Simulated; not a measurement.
# CdHOF (model structure): second-harmonic generation and kin

Aim: the second-order susceptibility of CdHOF (model structure), which has no centre of inversion. The structure is a model built here, which may or may not match a known phase.

Main program and level: unnamed code; DFT, PBE, plane-wave PAW, default files, scalar-relativistic, independent-particle optical response without local fields.

Report form: the programs' logs are mostly left out.

## (1) The structure

The cell holds 4 atoms: 1 Cd, 1 F, 1 O and 1 H. Cell: a = 3.232 Å, b = 3.232 Å, c = 29.876 Å, α = 90.0°, β = 90.0°, γ = 60.0°. All Cl replaced by F in a single layer of CdHClO. Vacuum lies along c. The height across the vacuum is the one that the program set for its solve, not the one typed.

## (2) Relaxation

Spectra hang on bond lengths, so the cell is first brought to its minimum.

This step: DFT, PBE, plane-wave PAW, default files, scalar-relativistic, relaxation.

input.yaml reads:

```yaml
crystal:
  lattice:
    - [3.2320758, 0.0, 0.0]
    - [1.6160379, 2.79905975, 0.0]
    - [0.0, 0.0, 19.44460935]
  atoms:
    - { symbol: Cd, position: [0.0, 0.0, 0.49826459] }
    - { symbol: F, position: [0.33333333, 0.33333333, 0.42188363] }
    - { symbol: O, position: [0.66666667, 0.66666667, 0.5359841] }
    - { symbol: H, position: [0.66666667, 0.66666667, 0.57811637] }
  periodic: [true, true, false]
kpoints:
  mp_grid: { grid: [9, 9, 1] }
scf:
  occupations: { method: fermi_dirac, width: 0.05 }
hamiltonian:
  xc: pbe
  pseudopotentials: { kind: paw }
output:
  forces: true
  stress: true
relax:
  f_tol: 0.02
  max_steps: 50
  cell: {}
```

Started as:

```console
$ dft run input.yaml --threads 4 --pin off --max-ram 8192MiB --backend cpu --events-out ev --progress --plain --runs-dir out
```

It took 19 s on 4 threads of Arm Neoverse V2, shared host; peak memory 0.56 GiB; 70 s of CPU time.

With the open boundary the program solves in a cell lengthened to 29.9 Å along the normal; volumes below are of that cell.

Step by step:

```
step  energy less that of the first step (eV)  largest force component (eV/Å)  volume (Å³)
   1                                   0.0000                         12.6103       270.28
   2                                  -2.0646                          2.7341       280.52
   3                                  -2.5857                          0.5518       298.61
   4                                  -2.6350                          0.2713       311.89
   5                                  -2.6329                          0.5070       316.53
   6                                  -2.6364                          0.0520       315.79
   7                                  -2.6363                          0.0016       315.93
  8*                                  -2.7177                          0.0143       315.93
   9                                  -2.7270                          0.0457       323.94
  10                                  -2.7258                          0.0182       328.47
 11*                                  -2.7352                          0.0188       328.47
  12                                  -2.7349                          0.0106       329.11
 13*                                  -2.7352                          0.0105       329.11
```

Relaxation steps marked * repeat the geometry before them on a plane-wave basis chosen anew for their cell, so energy and pressure can jump there.

The run keeps the 6 symmetry operations that it works with, so distortions that break them were not tested.

```
cell as run  before  after   change
      a (Å)   3.232  3.567  +10.3 %
      b (Å)   3.232  3.567  +10.3 %
```

The atoms that moved most (Å, along periodic axes as changes of fractional coordinates times the final cell, across vacuum about the mean position):

```
atom     dx     dy      dz  length
 Cd1  0.000  0.000  -0.326   0.326
  H4  0.000  0.000   0.165   0.165
  F2  0.000  0.000   0.145   0.145
  O3  0.000  0.000   0.016   0.016
```

Final coordinates:

```xyz
4
Lattice="3.5665 0.0000 0.0000 1.7833 3.0887 0.0000 0.0000 0.0000 29.8758" Properties=species:S:1:pos:R:3
Cd    0.0000    0.0000    9.3624
F     1.7833    1.0296    8.3485
O     3.5665    2.0591   10.4381
H     3.5665    2.0591   11.4060
```

The relaxation ends with a largest force component of 0.010 eV/Å.

## (3) Ground state and bands

The self-consistent density comes first; it also tells whether there is a gap, which decides the occupations and the need for a Drude term.

This step: DFT, PBE, plane-wave PAW, default files, scalar-relativistic, ground state.

input.yaml reads:

```yaml
crystal:
  lattice:
    - [3.5665019487, 0.0, 0.0]
    - [1.7832509744, 3.0886812902, 0.0]
    - [0.0, 0.0, 29.875769194]
  atoms:
    - { symbol: Cd, position: [0.0, 0.0, 0.3133789582] }
    - { symbol: F, position: [0.3333333333, 0.3333333333, 0.2794421278] }
    - { symbol: O, position: [0.6666666667, 0.6666666667, 0.3493847546] }
    - { symbol: H, position: [0.6666666667, 0.6666666667, 0.3817825341] }
  periodic: [true, true, false]
kpoints:
  mp_grid: { grid: [9, 9, 1] }
  band_path:
    path:
      - [0.0, 0.0, 0.0]
      - [0.0, -0.5, 0.0]
      - [0.33333333, -0.33333333, 0.0]
      - [0.0, 0.0, 0.0]
    npoints: 20
scf:
  occupations: { method: fermi_dirac, width: 0.05 }
  n_extra_bands: 8
hamiltonian:
  xc: pbe
  pseudopotentials: { kind: paw }
output:
  forces: true
  stress: true
  populations: true
  write_bands: true
  write_density: true
  write_potential: true
  elf: true
  volumetric_format: npy
```

The job ended after 6.8 s (4 threads; peak memory 0.7 GiB; 26 s of CPU time).

This step gave:

* free energy: -9646.5500 eV
* Fermi energy: -5.010 eV
* gap by band count: 2.751 eV
* electrons: 34
* symmetry operations: 6
* gap on the k-mesh: 2.751 eV
* gap on the path: 2.751 eV
* least direct gap on the path: 2.751 eV

There is a gap, 2.75 eV on the path. The cell is left with forces up to 0.01 eV/Å after its relaxation.

## (4) Spectrum

With the density converged, the vertical transitions are summed over the zone.

This step: DFT, PBE, plane-wave PAW, default files, scalar-relativistic, independent-particle optical response without local fields.

input.yaml, the sections that differ from step 3:

```yaml
kpoints:
  mp_grid: { grid: [9, 9, 1] }
scf:
  occupations: { method: fixed }
output:
  optics:
    e_range: [0, 15]
    de: 0.05
    sigma: 0.1
    nscf_kmesh: { grid: [15, 15, 1] }
    bands: { spectra_wanted_up_to: 15 }
# crystal, hamiltonian: as in step 3
```

The job ended after 41 s (4 threads; peak memory 1.2 GiB; 2.6 min of CPU time).

Numbers from this step:

| Quantity | Value |
| --- | --- |
| static polarisability along x | 0.8137 Å |
| onset (0.5 % absorbance, or the direct gap if higher) | 2.788 eV |
| strongest absorbance peak | 13.87 eV |
| peak absorbance | 6.828 % |
| least direct gap on the mesh | 2.752 eV |
| bands summed | 65 |
| spectra valid up to | 20.87 eV |
| program's estimate of the k-sum error in Im epsilon | 0.09 % |
| electrons in the f-sum | 8.585 |

The absorbance of the free sheet, E ∥ x or y has structure finer than the step of the table below, so its rows give means over 0.5 eV, whole bins alone (the curve runs from 0 to 15 eV). Peaks (eV: height): 9.10: 5.31, 10.60: 5.24, 11.35: 5.20, 12.10: 5.32, 13.00: 4.92, 13.85: 6.79.

The absorbance of the free sheet, E ∥ x or y by photon energy; means over each step:

photon energy (eV), absorbance of the free sheet, E ∥ x or y (%) and a bar:
```
      2.0       0.00 
      2.5       0.04 
      3.0       0.66 ###
      3.5       0.65 ###
      4.0       0.86 ####
      4.5       1.92 ##########
      5.0       1.68 #########
      5.5       1.55 ########
      6.0       2.37 ############
      6.5       2.63 #############
      7.0       2.79 ##############
      7.5       2.91 ###############
      8.0       3.22 ################
      8.5       4.52 #######################
      9.0       4.91 #########################
      9.5       3.61 ##################
     10.0       3.09 ################
     10.5       4.71 ########################
     11.0       4.08 #####################
     11.5       4.38 ######################
     12.0       4.34 ######################
     12.5       3.88 ####################
     13.0       4.35 ######################
     13.5       4.03 ####################
     14.0       5.93 ##############################
     14.5       4.79 ########################
```

## (5) Second-order susceptibility

Perturbation theory gives the static χ(2) as a third derivative of the energy, with local fields and without empty bands; it vanishes with a centre of inversion.

This step: DFT, PBE, plane-wave PAW, default files, scalar-relativistic, static second-order response by perturbation theory.

Edit input.yaml of step 4 so:

```diff
@@ -18,8 +18,3 @@
   pseudopotentials: { kind: paw }
-output:
-  optics:
-    e_range: [0, 15]
-    de: 0.05
-    sigma: 0.1
-    nscf_kmesh: { grid: [15, 15, 1] }
-    bands: { spectra_wanted_up_to: 15 }
+dielectric:
+  raman: true
```

Elapsed: 2.6 min, on 4 threads; peak memory 2 GiB.

This step gave:

```
largest chi(2) component at low energy : 1.457 nm pm/V
```

Static second-order susceptibility; symmetry ties some of these components together, cell value times cell height. Chi2, by row:

```
component  χ(2) (nm·pm/V)
      xxy            0.34
      xxz           -1.46
      yyy           -0.34
      yyz           -1.46
      zzz           -0.45
```

## (6) Results

- gap on the path: 2.75 eV
- least direct gap on the path: 2.75 eV
- static polarisability along x: 0.814 Å
- onset (0.5 % absorbance, or the direct gap if higher): 2.79 eV
- strongest absorbance peak: 13.9 eV
- peak absorbance: 6.83 %
- largest chi(2) component at low energy (second-order susceptibility): 1.46 nm pm/V

In words: The largest component at low energy is 1.46 nm pm/V. In the base spectrum excitons and phonon-assisted transitions are missing, and so are local fields; PBE gaps are as a rule too small, which pulls the onset down and the polarisability up. In the base run ε includes the program's bounded estimate of what the bands above those summed add. In the base run the cell is 29.9 Å high, and the in-plane polarisability is (ε − 1) times that height over 4π; a run in another cell uses its own height.

[Logs are printed without paths, hosts, clocks, repeated set-up lines and the standing remarks that a program may print on its own settings, such as how far it seeks lower states.]

[Hosts, paths, dates, database ids (printed as entryN), source tags and the programs' standing remarks are cut or masked in the printed files.]
